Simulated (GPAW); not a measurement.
Records of electronic-structure calculations.

```json
{"subject": "Core-hole calculation of the O K edge in MgFe2O4 (I4_1/amd)", "lattice_ang": [[-2.9743, 2.9743, 4.2464], [2.9743, -2.9743, 4.2464], [2.9743, 2.9743, -4.2464]], "atoms": [["Fe", 0.875, 0.625, 0.75], ["Fe", 0.875, 0.125, 0.25], ["Fe", 0.875, 0.125, 0.75], ["Fe", 0.375, 0.125, 0.25], ["Mg", 0.25, 0.75, 0.5], ["Mg", 0.5, 0.5, 0.0], ["O", 0.1145, 0.885, 0.7705], ["O", 0.6355, 0.9061, 0.2705], ["O", 0.6561, 0.8855, 0.7705], ["O", 0.115, 0.8855, 0.2295], ["O", 0.0939, 0.3645, 0.7295], ["O", 0.635, 0.3645, 0.2705], ["O", 0.6355, 0.365, 0.7295], ["O", 0.1145, 0.3439, 0.2295]], "method": "X-ray absorption from dipole matrix elements to empty bands, plane-wave PAW LDA+U (and 1 further level or step)", "program": "GPAW 26.7.0", "settings_of_one_run": "Hubbard u Fe: 5.3 eV, absorber element O, edge K, core hole FCH, cutoff 500 eV, 3×3×3 k-mesh, smearing width 0.02 eV, collinear spin, charge keyword 0 e, hole distance 5.949 Å, k mesh spectrum 4×4×4, empty bands 112, core width tabulated 0.1559 eV, starting moments on Fe, summing to 0 μB", "cost": "6 runs, 36 min in all on 4 MPI ranks of Arm Neoverse V1, shared host (the runs of this entry)", "notes": "The holes are only 5.9 Å apart, so the shape is probably not converged with cell size; no larger cell was run here. The mesh is coarse (0.37 Å⁻¹ between points), so small maxima may be mesh ripples. The structure is a computed Materials Project entry and may be a hypothetical form.", "results": {"absorber_and_edge": "O K, atom 7 of the ground-state input (counted from 1)", "surroundings": "1 Mg at 1.98 Å, 2 Fe at 2.02 Å and 1 Fe at 2.04 Å (distorted tetrahedral, site symmetry m)", "highest_intensity_below_16_ev": "9.2 eV above the zero, height 2.61", "photon_energy_of_the_zero_spin_polarised_hole_raw": "525.3 eV (LDA puts this hole about 4 eV below PBE, itself good to a few eV)"}}
```

[Logs are printed without paths, hosts, clocks, repeated set-up lines and the standing remarks that a program may print on its own settings, such as how far it seeks lower states.]

[Hosts, paths, dates, database ids (printed as entryN), source tags and the programs' standing remarks are cut or masked in the printed files.]

[Lists of maxima count a maximum above −3 eV only where it reaches 4 % of the highest in the window and stands out from its surroundings by 2 % of it (1.5 % where it reaches 55 %); shoulders and weaker maxima are passed over, and of the rest the first, up to two pre-edge ones and the few strongest are named.]
